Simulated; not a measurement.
# W_Al (+1) in a 72-atom cell of AlN (P6_3mc)

One charge state (+1) of a substitutional impurity in AlN (P6_3mc), run in a cell of 72 host atoms with 1 Al taken out and 1 W put in.

Program: an electronic-structure code. Level of theory: plane-wave PAW DFT, r2SCAN; relaxation and single points of a defect supercell at fixed charge in a uniform background. Results are calculated unless marked as measured.

### Step 1. The starting structure

The cell holds 72 atoms: 35 Al, 36 N and 1 W. Cell: a = 9.320 Å, b = 9.320 Å, c = 9.956 Å, α = 90.0°, β = 90.0°, γ = 120.0°. It derives from AlN (space group P6_3mc). Nearest the centre at fractional (0.444, 0.556, 0.500): W34 at 0.00 Å, N11 at 1.89 Å, N43 at 1.89 Å, N35 at 1.89 Å, N40 at 1.90 Å, Al9 at 3.07 Å, Al13 at 3.07 Å, Al41 at 3.07 Å. The cell carries charge +1.

As a file:

```xyz
72
Lattice="9.3196 0.0000 0.0000 -4.6598 8.0710 0.0000 0.0000 0.0000 9.9565" Properties=species:S:1:pos:R:3 pbc="T T T"
Al    1.5533    0.8968    2.4852
Al    0.0000    1.7936    4.9743
N     1.5533    0.8968    4.3848
N     0.0000    1.7936    1.8957
Al    1.5533    0.8968    7.4634
Al    0.0000    1.7936    9.9525
N     1.5533    0.8968    9.3631
N     0.0000    1.7936    6.8739
Al    0.0000    3.5871    2.4852
Al   -1.5533    4.4839    4.9743
N     0.0000    3.5871    4.3848
N    -1.5533    4.4839    1.8957
Al    0.0000    3.5871    7.4634
Al   -1.5533    4.4839    9.9525
N     0.0000    3.5871    9.3631
N    -1.5533    4.4839    6.8739
Al   -1.5533    6.2774    2.4852
Al   -3.1065    7.1742    4.9743
N    -1.5533    6.2774    4.3848
N    -3.1065    7.1742    1.8957
Al   -1.5533    6.2774    7.4634
Al   -3.1065    7.1742    9.9525
N    -1.5533    6.2774    9.3631
N    -3.1065    7.1742    6.8739
Al    4.6598    0.8968    2.4852
Al    3.1065    1.7936    4.9743
N     4.6598    0.8968    4.3848
N     3.1065    1.7936    1.8957
Al    4.6598    0.8968    7.4634
Al    3.1065    1.7936    9.9525
N     4.6598    0.8968    9.3631
N     3.1065    1.7936    6.8739
Al    3.1065    3.5871    2.4852
W     1.5533    4.4839    4.9743
N     3.1065    3.5871    4.3848
N     1.5533    4.4839    1.8957
Al    3.1065    3.5871    7.4634
Al    1.5533    4.4839    9.9525
N     3.1065    3.5871    9.3631
N     1.5533    4.4839    6.8739
Al    1.5533    6.2774    2.4852
Al    0.0000    7.1742    4.9743
N     1.5533    6.2774    4.3848
N     0.0000    7.1742    1.8957
Al    1.5533    6.2774    7.4634
Al    0.0000    7.1742    9.9525
N     1.5533    6.2774    9.3631
N     0.0000    7.1742    6.8739
Al    7.7663    0.8968    2.4852
Al    6.2130    1.7936    4.9743
N     7.7663    0.8968    4.3848
N     6.2130    1.7936    1.8957
Al    7.7663    0.8968    7.4634
Al    6.2130    1.7936    9.9525
N     7.7663    0.8968    9.3631
N     6.2130    1.7936    6.8739
Al    6.2130    3.5871    2.4852
Al    4.6598    4.4839    4.9743
N     6.2130    3.5871    4.3848
N     4.6598    4.4839    1.8957
Al    6.2130    3.5871    7.4634
Al    4.6598    4.4839    9.9525
N     6.2130    3.5871    9.3631
N     4.6598    4.4839    6.8739
Al    4.6598    6.2774    2.4852
Al    3.1065    7.1742    4.9743
N     4.6598    6.2774    4.3848
N     3.1065    7.1742    1.8957
Al    4.6598    6.2774    7.4634
Al    3.1065    7.1742    9.9525
N     4.6598    6.2774    9.3631
N     3.1065    7.1742    6.8739
```

The host's dielectric constants go in as inputs: (4.49, 4.49, 4.72) for the electrons alone, (8.15, 8.15, 9.65) with the ions, computed on the host (DFPT, PBEsol, on the r2SCAN cell), and a cell off the functional's own equilibrium shifts the ionic part.

The cell's shortest repeat is 9.3 Å.

### Step 2. Geometry, r2SCAN

Random displacements of about 0.05 Å break the site symmetry at the start, so that the relaxation can reach a distorted minimum if there is one. Forces are taken at one point at (¼, ¼, ¼). The cell holds 1 electron fewer than the neutral one, with a uniform background that keeps it neutral on the whole.

Input file qp1.relax/input.yaml:

```yaml
crystal:
  lattice:
    - [9.31956554, 9.0e-08, 0.0]
    - [-4.65978284, 8.07098046, 0.0]
    - [0.0, 0.0, 9.95647772]
  atoms:
    - { symbol: Al, position: [0.22222222, 0.11111111, 0.24960167] }
    - { symbol: Al, position: [0.11111111, 0.22222222, 0.49960167] }
    - { symbol: "N", position: [0.22222222, 0.11111111, 0.44039833] }
    - { symbol: "N", position: [0.11111111, 0.22222222, 0.19039833] }
    - { symbol: Al, position: [0.22222222, 0.11111111, 0.74960167] }
    - { symbol: Al, position: [0.11111111, 0.22222222, 0.99960167] }
    - { symbol: "N", position: [0.22222222, 0.11111111, 0.94039833] }
    - { symbol: "N", position: [0.11111111, 0.22222222, 0.69039833] }
    - { symbol: Al, position: [0.22222222, 0.44444444, 0.24960167] }
    - { symbol: Al, position: [0.11111111, 0.55555556, 0.49960167] }
    - { symbol: "N", position: [0.22222222, 0.44444444, 0.44039833] }
    - { symbol: "N", position: [0.11111111, 0.55555556, 0.19039833] }
    - { symbol: Al, position: [0.22222222, 0.44444444, 0.74960167] }
    - { symbol: Al, position: [0.11111111, 0.55555556, 0.99960167] }
    - { symbol: "N", position: [0.22222222, 0.44444444, 0.94039833] }
    - { symbol: "N", position: [0.11111111, 0.55555556, 0.69039833] }
    - { symbol: Al, position: [0.22222222, 0.77777778, 0.24960167] }
    - { symbol: Al, position: [0.11111111, 0.88888889, 0.49960167] }
    - { symbol: "N", position: [0.22222222, 0.77777778, 0.44039833] }
    - { symbol: "N", position: [0.11111111, 0.88888889, 0.19039833] }
    - { symbol: Al, position: [0.22222222, 0.77777778, 0.74960167] }
    - { symbol: Al, position: [0.11111111, 0.88888889, 0.99960167] }
    - { symbol: "N", position: [0.22222222, 0.77777778, 0.94039833] }
    - { symbol: "N", position: [0.11111111, 0.88888889, 0.69039833] }
    - { symbol: Al, position: [0.55555556, 0.11111111, 0.24960167] }
    - { symbol: Al, position: [0.44444444, 0.22222222, 0.49960167] }
    - { symbol: "N", position: [0.55555556, 0.11111111, 0.44039833] }
    - { symbol: "N", position: [0.44444444, 0.22222222, 0.19039833] }
    - { symbol: Al, position: [0.55555556, 0.11111111, 0.74960167] }
    - { symbol: Al, position: [0.44444444, 0.22222222, 0.99960167] }
    - { symbol: "N", position: [0.55555556, 0.11111111, 0.94039833] }
    - { symbol: "N", position: [0.44444444, 0.22222222, 0.69039833] }
    - { symbol: Al, position: [0.55555556, 0.44444444, 0.24960167] }
    - { symbol: W, position: [0.44444444, 0.55555556, 0.49960167] }
    - { symbol: "N", position: [0.55555556, 0.44444444, 0.44039833] }
    - { symbol: "N", position: [0.44444444, 0.55555556, 0.19039833] }
    - { symbol: Al, position: [0.55555556, 0.44444444, 0.74960167] }
    - { symbol: Al, position: [0.44444444, 0.55555556, 0.99960167] }
    - { symbol: "N", position: [0.55555556, 0.44444444, 0.94039833] }
    - { symbol: "N", position: [0.44444444, 0.55555556, 0.69039833] }
    - { symbol: Al, position: [0.55555556, 0.77777778, 0.24960167] }
    - { symbol: Al, position: [0.44444444, 0.88888889, 0.49960167] }
    - { symbol: "N", position: [0.55555556, 0.77777778, 0.44039833] }
    - { symbol: "N", position: [0.44444444, 0.88888889, 0.19039833] }
    - { symbol: Al, position: [0.55555556, 0.77777778, 0.74960167] }
    - { symbol: Al, position: [0.44444444, 0.88888889, 0.99960167] }
    - { symbol: "N", position: [0.55555556, 0.77777778, 0.94039833] }
    - { symbol: "N", position: [0.44444444, 0.88888889, 0.69039833] }
    - { symbol: Al, position: [0.88888889, 0.11111111, 0.24960167] }
    - { symbol: Al, position: [0.77777778, 0.22222222, 0.49960167] }
    - { symbol: "N", position: [0.88888889, 0.11111111, 0.44039833] }
    - { symbol: "N", position: [0.77777778, 0.22222222, 0.19039833] }
    - { symbol: Al, position: [0.88888889, 0.11111111, 0.74960167] }
    - { symbol: Al, position: [0.77777778, 0.22222222, 0.99960167] }
    - { symbol: "N", position: [0.88888889, 0.11111111, 0.94039833] }
    - { symbol: "N", position: [0.77777778, 0.22222222, 0.69039833] }
    - { symbol: Al, position: [0.88888889, 0.44444444, 0.24960167] }
    - { symbol: Al, position: [0.77777778, 0.55555556, 0.49960167] }
    - { symbol: "N", position: [0.88888889, 0.44444444, 0.44039833] }
    - { symbol: "N", position: [0.77777778, 0.55555556, 0.19039833] }
    - { symbol: Al, position: [0.88888889, 0.44444444, 0.74960167] }
    - { symbol: Al, position: [0.77777778, 0.55555556, 0.99960167] }
    - { symbol: "N", position: [0.88888889, 0.44444444, 0.94039833] }
    - { symbol: "N", position: [0.77777778, 0.55555556, 0.69039833] }
    - { symbol: Al, position: [0.88888889, 0.77777778, 0.24960167] }
    - { symbol: Al, position: [0.77777778, 0.88888889, 0.49960167] }
    - { symbol: "N", position: [0.88888889, 0.77777778, 0.44039833] }
    - { symbol: "N", position: [0.77777778, 0.88888889, 0.19039833] }
    - { symbol: Al, position: [0.88888889, 0.77777778, 0.74960167] }
    - { symbol: Al, position: [0.77777778, 0.88888889, 0.99960167] }
    - { symbol: "N", position: [0.88888889, 0.77777778, 0.94039833] }
    - { symbol: "N", position: [0.77777778, 0.88888889, 0.69039833] }
  host:
    repeats: [3, 3, 2]
    atoms:
      - { symbol: Al, position: [0.66666667, 0.33333333, 0.49920333] }
      - { symbol: Al, position: [0.33333333, 0.66666667, 0.99920333] }
      - { symbol: "N", position: [0.66666667, 0.33333333, 0.88079667] }
      - { symbol: "N", position: [0.33333333, 0.66666667, 0.38079667] }
total_charge: 1
basis:
  ecutwfc: 500
  xc_grid: 2
hamiltonian:
  xc: r2scan
  pseudopotentials: { kind: paw, paw: { folder: soft_1 } }
kpoints:
  mp_grid: { grid: [1, 1, 1], shift: [0.25, 0.25, 0.25] }
scf:
  occupations: { method: fixed }
  max_iter: 60
output:
  forces: true
  charged_corrections:
    epsilon: [4.49, 4.49, 4.72]
    static_epsilon: [8.15, 8.15, 9.65]
    defect_position: [0.444444, 0.555556, 0.499602]
relax:
  f_tol: 0.02
  max_steps: 80
  random_displacement: { amplitude: 0.05, seed: 3311 }
checkpoint:
  write: "../qp1.relax.run"
  compress: false
  write_wavefunctions: true
  write_every: 100000
```

Started as:

```bash
dft run input.yaml --threads 8 --pin off --max-ram 15073MiB --backend cpu --events-out ev --progress --plain --runs-dir out
```

Numbers of over 12 decimals in the logs are rounded to 6 here.

Log:

```text
[... repeated set-up lines and file paths are left out, and long positions are rounded to six places ...]
Engine: dft, aarch64-unknown-linux-gnu
Pseudopotentials: kind: paw
Pseudopotential: Al, paw, valence charge 3, recommended cutoff 500 eV (meta_gga), soft_1/Al.paw
Pseudopotential: N, paw, valence charge 5, recommended cutoff 500 eV (meta_gga), soft_1/N.paw
Pseudopotential: W, paw, valence charge 14, recommended cutoff 500 eV (meta_gga), soft_1/W.paw
Functional definition: r2SCAN
  parameter k0 = 0.174
  parameter k1 = 0.065
  parameter a1 = 4.9479
  exchange = r2scan_x(k0 = k0, k1 = k1, a1 = a1)
  correlation = r2scan_c
Crystal: 72 atoms, lattice volume = 748.907 Å³
Basis set: ecut = 500 eV, 18913 PW (Γ), exchange–correlation on 144×144×150 points (8 copies of the dense FFT grid, shifted against one another)
Bands: 221, of which v1, the nominal top of the filled ones, is band 149 counted from 1 (148 counted from 0)
Symmetry: 1 space group operations
k-points: 1
Non-local potential: Al, projectors of the file, l = 0: 2, l = 1: 2, l = 2: 1
Non-local potential: N, projectors of the file, l = 0: 2, l = 1: 2, l = 2: 1
Non-local potential: W, projectors of the file, l = 0: 3, l = 1: 2, l = 2: 2, l = 3: 1
PAW form: soft (Blöchl's): semilocal exchange-correlation on the pseudo side does not see the compensation charge
PAW frozen core: Al, regenerated for the run's functional (the file was generated under x = pbe(κ = 0.804, μ = 0.219515), c = pbe(β = 0.066725))
PAW frozen core: N, regenerated for the run's functional (the file was generated under x = pbe(κ = 0.804, μ = 0.219515), c = pbe(β = 0.066725))
PAW frozen core: W, regenerated for the run's functional (the file was generated under x = pbe(κ = 0.804, μ = 0.219515), c = pbe(β = 0.066725))
PAW one-centre angular grid: Al, 302 points (default); XC on 160 Gauss nodes
PAW one-centre angular grid: N, 302 points (default); XC on 160 Gauss nodes
PAW one-centre angular grid: W, 590 points (default); XC on 160 Gauss nodes
Initial density: superposition of atomic densities (chi_scale 0.1, normalization cell, long waves kept (reshape's long-wave potential 0.02 eV rms))
Initial wavefunctions: pseudopotential atomic-orbital guess
Functional: x = r2scan, c = r2scan; τ floored in thin density (d = 2e-4 eV/Å³)
SCF iter   1: F=—  HF=-43325.118671 eV  |F-HF|=—  |Δ(HF+E_count)|=         —  Δρ=1.40e-1  dr2=1.80e2  dr2_τ=2.04e1  ethr=3.10e-3  ⟨swp⟩=6.0  Hψ=753  notcnv=0  defer=67
preconditioner: auto → Resta (q_TF=auto, 2.340 Å⁻¹)  ε∞=3.3  [insulator: Δε(μ)=0.121 eV  Ē_g=15.096 eV  n_scr=162 (ndim 8)  ℏωp=23.1 eV  f_vac=0.000  ε∞_Penn≈3.3]
SCF iter   2: F=—  HF=-43280.644795 eV  |F-HF|=—  |Δ(HF+E_count)|=    4.45e1  Δρ=5.08e-2  dr2=1.32e1  dr2_τ=4.56e0  ethr=3.10e-3  ⟨swp⟩=4.0  Hψ=530  notcnv=0  defer=69
SCF iter   3: F=—  HF=-43284.597644 eV  |F-HF|=—  |Δ(HF+E_count)|=    3.95e0  Δρ=3.04e-2  dr2=4.44e0  dr2_τ=5.27e-1  ethr=3.10e-3  ⟨swp⟩=2.0  Hψ=380  notcnv=0  defer=69
SCF iter   4: F=—  HF=-43284.870268 eV  |F-HF|=—  |Δ(HF+E_count)|=   2.73e-1  Δρ=2.32e-2  dr2=2.41e0  dr2_τ=4.71e-1  ethr=1.49e-3  ⟨swp⟩=3.0  Hψ=382  notcnv=0  defer=69
SCF iter   5: F=—  HF=-43284.768530 eV  |F-HF|=—  |Δ(HF+E_count)|=   1.02e-1  Δρ=1.09e-2  dr2=4.83e-1  dr2_τ=5.73e-2  ethr=8.09e-4  ⟨swp⟩=2.0  Hψ=304  notcnv=0  defer=70
SCF iter   6: F=—  HF=-43284.733441 eV  |F-HF|=—  |Δ(HF+E_count)|=   3.51e-2  Δρ=6.56e-3  dr2=1.75e-1  dr2_τ=9.08e-3  ethr=1.62e-4  ⟨swp⟩=2.0  Hψ=156  notcnv=0  defer=70
SCF iter   7: F=—  HF=-43284.756429 eV  |F-HF|=—  |Δ(HF+E_count)|=   2.30e-2  Δρ=1.68e-2  dr2=1.13e0  dr2_τ=1.19e-1  ethr=5.88e-5  ⟨swp⟩=3.0  Hψ=305  notcnv=0  defer=70  recentre
SCF iter   8: F=—  HF=-43284.739812 eV  |F-HF|=—  |Δ(HF+E_count)|=   1.66e-2  Δρ=1.20e-2  dr2=5.87e-1  dr2_τ=6.02e-2  ethr=5.88e-5  ⟨swp⟩=2.0  Hψ=155  notcnv=0  defer=69
SCF iter   9: F=—  HF=-43284.740915 eV  |F-HF|=—  |Δ(HF+E_count)|=   1.10e-3  Δρ=7.84e-3  dr2=2.47e-1  dr2_τ=3.18e-2  ethr=5.88e-5  ⟨swp⟩=3.0  Hψ=305  notcnv=0  defer=70
SCF iter  10: F=—  HF=-43284.740345 eV  |F-HF|=—  |Δ(HF+E_count)|=   5.69e-4  Δρ=7.56e-3  dr2=2.29e-1  dr2_τ=8.75e-3  ethr=5.88e-5  ⟨swp⟩=2.0  Hψ=155  notcnv=0  defer=70
SCF iter  11: F=—  HF=-43284.733809 eV  |F-HF|=—  |Δ(HF+E_count)|=   6.54e-3  Δρ=5.71e-3  dr2=1.32e-1  dr2_τ=7.37e-3  ethr=5.88e-5  ⟨swp⟩=1.0  Hψ=153  notcnv=0  defer=68
SCF iter  12: F=—  HF=-43284.728881 eV  |F-HF|=—  |Δ(HF+E_count)|=   4.93e-3  Δρ=1.54e-3  dr2=9.76e-3  dr2_τ=4.65e-4  ethr=4.43e-5  ⟨swp⟩=2.0  Hψ=155  notcnv=0  defer=68
SCF iter  13: F=—  HF=-43284.728139 eV  |F-HF|=—  |Δ(HF+E_count)|=   7.41e-4  Δρ=1.45e-4  dr2=8.86e-5  dr2_τ=1.72e-5  ethr=3.27e-6  ⟨swp⟩=1.0  Hψ=221  notcnv=0  defer=68
SCF iter  14: F=—  HF=-43284.728150 eV  |F-HF|=—  |Δ(HF+E_count)|=   1.05e-5  Δρ=1.50e-4  dr2=1.06e-4  dr2_τ=1.27e-5  ethr=2.97e-8  ⟨swp⟩=2.0  Hψ=302  notcnv=0  defer=69
SCF iter  15: F=—  HF=-43284.728149 eV  |F-HF|=—  |Δ(HF+E_count)|=   9.43e-7  Δρ=2.80e-4  dr2=3.26e-4  dr2_τ=3.40e-5  ethr=2.97e-8  ⟨swp⟩=2.0  Hψ=298  notcnv=0  defer=69  recentre
SCF iter  16: F=—  HF=-43284.728143 eV  |F-HF|=—  |Δ(HF+E_count)|=   6.08e-6  Δρ=1.23e-4  dr2=6.21e-5  dr2_τ=4.41e-6  ethr=2.97e-8  ⟨swp⟩=2.0  Hψ=154  notcnv=0  defer=68
[...]
relax step   2: F+E_penalty+E_count = -43286.87191898 eV  Δ(F+E_penalty+E_count) = -2.144e0 eV  max|allowed force component| = 1.084e0 eV/Å  Δτ_max = 0.1094 Å  (14 SCF iters, dr2 threshold 1.00e-4 eV, accepted)
relax step   3: F+E_penalty+E_count = -43287.55984387 eV  Δ(F+E_penalty+E_count) = -6.879e-1 eV  max|allowed force component| = 8.378e-1 eV/Å  Δτ_max = 0.2000 Å  (7 SCF iters, dr2 threshold 7.35e-5 eV, accepted)
relax step   4: F+E_penalty+E_count = -43287.70680773 eV  Δ(F+E_penalty+E_count) = -1.470e-1 eV  max|allowed force component| = 1.256e-1 eV/Å  Δτ_max = 0.0752 Å  (5 SCF iters, dr2 threshold 6.01e-5 eV, accepted)
relax step   5: F+E_penalty+E_count = -43287.71555461 eV  Δ(F+E_penalty+E_count) = -8.747e-3 eV  max|allowed force component| = 4.016e-2 eV/Å  Δτ_max = 0.0121 Å  (6 SCF iters, dr2 threshold 9.86e-7 eV, accepted)
relax step   6: F+E_penalty+E_count = -43287.71613520 eV  Δ(F+E_penalty+E_count) = -5.806e-4 eV  max|allowed force component| = 3.777e-2 eV/Å  Δτ_max = 0.0035 Å  (6 SCF iters, accepted)
[...]
relax step   7: F+E_penalty+E_count = -43287.71619355 eV  Δ(F+E_penalty+E_count) = -5.835e-5 eV  max|allowed force component| = 1.405e-2 eV/Å  Δτ_max = 0.0021 Å  (5 SCF iters, accepted)
NSCF: frozen V_eff on 1 k-points
the band table was solved once a step of the walk had ended and its energy, with any forces and stress, was formed, with the checks that follow a solve (1233 applications of the Hamiltonian). They found nothing against the state; [...]
iter 1 solved again at ethr=9.05e-12 eV; its pass at ethr=3.10e-3 eV (dr2=2.70e-8 eV) is discarded
SCF iter   1: F=—  HF=-43287.716194 eV  |F-HF|=—  |Δ(HF+E_count)|=         —  Δρ=2.23e-6  dr2=2.71e-8  dr2_τ=3.08e-9  ethr=9.05e-12  ⟨swp⟩=1.0  Hψ=617  notcnv=0
SCF iter   2: F=-43287.716194 eV  HF=-43287.716194 eV  |F-HF|=5.30e-9  |Δ(HF+E_count)|=   8.43e-9  Δρ=1.25e-6  dr2=8.53e-9  dr2_τ=6.10e-10  ethr=9.05e-12  ⟨swp⟩=3.0  Hψ=522  notcnv=0
SCF 8 converged in 2 iterations: F = -43287.716194 eV  dr2 = 8.53e-9
NSCF: frozen V_eff on 1 k-points
the band table was solved once a step of the walk had ended and its energy, with any forces and stress, was formed, with the checks that follow a solve (777 applications of the Hamiltonian). They found nothing against the state; [...]
SCF converged after 2 iterations
Free energy (F): -43287.716194 eV
Harris-Foulkes:  -43287.716194 eV  (|F-HF|=5.30e-9)
Internal energy: -43287.716194 eV  (E = F + TS)
E sigma→0 (E₀):  -43287.716194 eV
Fermi energy:    10.180039 eV
--- Per-component energies (eV) ---
  E_band       = 188.385676
  E_kinetic    = 6067.455658
  E_local      = -9125.633906  (includes V_loc(G=0)·N_el)
  E_nonlocal   = 1536.382396
  E_hartree    = 3487.597246
  E_xc         = -3671.910349
  E_vxc        = -4450.655618  (∫ρ·V_xc dr)
  E_paw        = -29911.583515  (= ΣΔE_a)
  E_vpaw       = -1051.687851  (= ΣTr[D̂ρ^β])
  E_aug_tail   = 0.000488  (compensation charges beyond the density's cutoff)
  E_vtau       = 237.330071  (kinetic-family band-sum trace: ∫τ·v_τ [+ j·A + Jᵃ·Aᵃ] dr)
  E_ewald      = -11666.267942
  E_core_change = -3.756270  (= ΣΔE_core)
  E_smearing   = -0.000000  (= −TS)
  E_closure    = -0.000000  (closes the sum)
  E_deformation_potential = 17.553064  (in the stress; not in F)
  Σ components = -43287.716194   (vs F -43287.716194, Δ=0.00e0)
--- Forces (eV/Å), atoms counted from 1 ---
  atom   1  Al    -0.00098876     0.00011670    -0.00087551
  atom   2  Al     0.00167087     0.00107132    -0.00041327
  [... 6 atoms left out ...]
  atom   9  Al    -0.00134267    -0.00042910     0.00285198
  [... 1 atom left out ...]
  atom  11  N      0.00351058     0.00276271     0.00004799
  [... 1 atom left out ...]
  atom  13  Al     0.00182966     0.00198120    -0.00201985
  [... 20 atoms left out ...]
  atom  34  W     -0.00795974    -0.01408384     0.00370987
  atom  35  N     -0.00383249     0.00606859     0.00161394
  [... 1 atom left out ...]
  atom  37  Al     0.00018911     0.00029378     0.00035586
  [... 2 atoms left out ...]
  atom  40  N      0.00086355     0.00089522     0.00142165
  atom  41  Al    -0.00072027     0.00083946     0.00398394
  [... 1 atom left out ...]
  atom  43  N      0.00184651     0.00276873    -0.00409138
  [... 1 atom left out ...]
  atom  45  Al     0.00187412    -0.00280312    -0.00020722
  [... 27 atoms left out ...]
  max |Σ_I F_I| component: 5.64e-2 eV/Å
--- Charged-cell corrections in eV (Makov–Payne, q = +1.000 e, ε = [8.150, 8.150, 9.650]) ---
  F (periodic)     = -43287.716194  (uncorrected; the corrections below are reported, never added to it)
  E_corr1          = +0.262777  (monopole, q²α_M/2ε̄L, of the cell on which ε is isotropic)
  F Makov-Payne    = -43287.453416  (F + E_corr1; no measured alignment; for a localised charge, not one spread in a band: unchecked)
  no potential alignment in this run, which stands beside a crystal: run the host's input off dft write-host-input, and read the two finished runs by dft place-levels (neither reads a slab, a wire or a sheet, whose cell leaves a vacuum)
--- Band table (eV) ---
  k-point 0: bands = ["-67.0166", "-31.3423", "-30.5026", "-30.3748", [... 213 left out ...] "18.0404", "18.0801", "18.1351", "18.1684"]
--- Relaxed structure (7 steps of the walk, 7 accepted, 0 SCFs on fresh bases) ---
  F+E_penalty+E_count = -43287.71619355 eV   max|allowed force component| = 1.405e-2 eV/Å
  atoms:
    - { symbol: Al, position: [0.221586, 0.111297, 0.249305] }
    - { symbol: Al, position: [0.108620, 0.221419, 0.502255] }
    [... 6 atoms left out ...]
    - { symbol: Al, position: [0.217336, 0.442849, 0.248465] }
    [... 1 atom left out ...]
    - { symbol: N, position: [0.212127, 0.441728, 0.439311] }
    [... 1 atom left out ...]
    - { symbol: Al, position: [0.222706, 0.445012, 0.748325] }
    [... 20 atoms left out ...]
    - { symbol: W, position: [0.463184, 0.562612, 0.472149] }
    - { symbol: N, position: [0.560577, 0.430946, 0.436326] }
    [... 1 atom left out ...]
    - { symbol: Al, position: [0.556491, 0.445673, 0.750586] }
    [... 2 atoms left out ...]
    - { symbol: N, position: [0.445602, 0.555841, 0.684954] }
    - { symbol: Al, position: [0.559262, 0.786035, 0.241754] }
    [... 1 atom left out ...]
    - { symbol: N, position: [0.558232, 0.794924, 0.435540] }
    [... 1 atom left out ...]
    - { symbol: Al, position: [0.556424, 0.777873, 0.750037] }
    [... 27 atoms left out ...]
```

Wall time 66 s (8 threads of Arm Neoverse V1, shared host); peak memory 1.7 GiB; 8.1 min of CPU time.

[end of part 1 of 2]

[Logs are printed without paths, hosts, clocks, repeated set-up lines and the standing remarks that a program may print on its own settings, such as how far it seeks lower states.]

[Hosts, paths, dates, database ids (printed as entryN), source tags and the programs' standing remarks are cut or masked in the printed files.]

[A defect's name tells the site on which it was built; relaxed atoms can leave that site.]

[For some hosts the program warned that the k-mesh of the response run may be too coarse for force constants and the static dielectric constant; such warnings are not shown here.]
